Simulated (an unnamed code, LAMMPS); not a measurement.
## Li+ BF4- in gamma-butyrolactone and acetonitrile and diethyl carbonate at 360 K (102 atoms): a reference run and its variants

Density of this cell: 1.06 g/cm³. The cell holds 102 atoms: 30 C, 12 O, 50 H, 4 N, 1 B, 4 F and 1 Li. Cell: a = 10.567 Å, b = 10.567 Å, c = 10.567 Å, α = 90.0°, β = 90.0°, γ = 90.0°. 3 gamma-butyrolactone, 4 acetonitrile, 2 diethyl carbonate, 1 Li+, 1 BF4- placed at random, at 1.06 g/cm³; overlaps pushed apart, then 10 ps at 550 K with stiff harmonic cages for PF6 and BF4 with UFF radii; Joung-Cheatham ions (J. Phys. Chem. B 112, 9020 (2008)); MMFF94 bonds, angles, torsions, charges and radii (Halgren, J. Comput. Chem. 17, 490 (1996)) in harmonic and 12-6 forms; charges of ions scaled by 0.8. Snapshot after 30 ps at 360 K and fixed volume.

Geometry: as built.

Reference run: Kohn-Sham DFT, PBE+D3(BJ), PAW (set soft_2), plane waves (unnamed code), cutoff 420 eV, Γ point, fermi-dirac smearing of 0.025 eV.

```
r.m.s. force component                           : 0.9617 eV/Å
pressure                                         : 1.518 GPa
gap (highest filled to lowest empty level) : 4.726 eV
SCF cycles                                       : 11
time                                             : 4.1 s on 8 threads of Intel Xeon Platinum 8488C (Sapphire Rapids), shared host
```

**Question.** The same geometry is run again with each of these changes. How far do the results move, and how long does each run take?
- support functions high
- support functions low
- functional RPBE+D3(BJ)
- JTH PAW set (1500 eV)
- k-mesh 2×2×2
- accuracy high
- magnetization.spin_polarized = true, scf.occupations.method = "tetrahedron_uncorrected", scf.occupations.width removed and starting moments = "other"

Each row is set against the plane-wave reference (Kohn-Sham DFT, PBE+D3(BJ), PAW (set soft_2), plane waves; r.m.s. force component 0.962 eV/Å). Energies are set beside the reference only for runs with its functional, potentials and electron count. Times are for 8 threads of Intel Xeon Platinum 8488C (Sapphire Rapids), shared host. The reference's time includes grids, which some other runs skip.

| run | Δ force, r.m.s. (meV/Å) | share of r.m.s. force (%) | Δ energy (meV/atom) | Δ pressure (GPa) | Δ gap (eV) | cycles | time | host memory (GiB) |
| --- | --- | --- | --- | --- | --- | --- | --- | --- |
| reference | - | - | - | - | - | 11 | 4.1 s | 1.4 |
| support functions high | 6.13 | 0.638 | -4.39 | -0.0307 | 0 | 20 | 3.3 min | 10 |
| support functions low | 6.33 | 0.658 | -4.32 | -0.0284 | 0.0016 | 13 | 40 s | 2.4 |
| functional RPBE+D3(BJ) | 91.2 | 9.48 | - | 0.579 | 0.0124 | 11 | 4.3 s | 1.4 |
| JTH PAW set (1500 eV) | 22.4 | 2.33 | - | -0.0107 | -0.003 | 13 | 33 s | 11 |
| k-mesh 2×2×2 | 2.25 | 0.234 | -0.0102 | 2.0e-4 | -0.0113 | 11 | 26 s | 9.6 |
| accuracy high | 0.008 | 9.0e-4 | 0 | 0 | 0 | 13 | 4.6 s | 1.5 |
| magnetization.spin_polarized = true, scf.occupations.method = "tetrahedron_uncorrected", scf.occupations.width removed and starting moments = "other" | 0.008 | 9.0e-4 | 0 | 0 | 0 | 21 | 16 s | 2.6 |

Among the changes of functional, dispersion, potentials or spin set against this reference that can be judged, functional RPBE+D3(BJ) moves the forces most, by 91 meV/Å r.m.s. (9.5 %). Left aside, for changing more than the model or being in doubt: magnetization.spin_polarized = true, scf.occupations.method = "tetrahedron_uncorrected", scf.occupations.width removed and starting moments = "other" (0.008 meV/Å). Among numerical settings the force difference runs from 0.008 meV/Å (accuracy high) to 6.3 meV/Å (support functions low). At 102 atoms the fastest of the runs at a preset level, support functions low, takes roughly 9.9 times the time of plane waves (whose run also made extra analyses, so the like-for-like ratio is larger), in 13 SCF cycles against 11. Differences between support functions and plane waves include what basis error the plane-wave run still has. 

[Logs are printed without paths, hosts, clocks, repeated set-up lines and the standing remarks that a program may print on its own settings, such as how far it seeks lower states.]

[Hosts, paths, dates, database ids (printed as entryN), source tags and the programs' standing remarks are cut or masked in the printed files.]

[The MMFF94 radii named for the starting cell were scaled by 0.96; in molecules described by MMFF94, hydrogen bound to N, O or S took a small fixed 12-6 site in their place.]
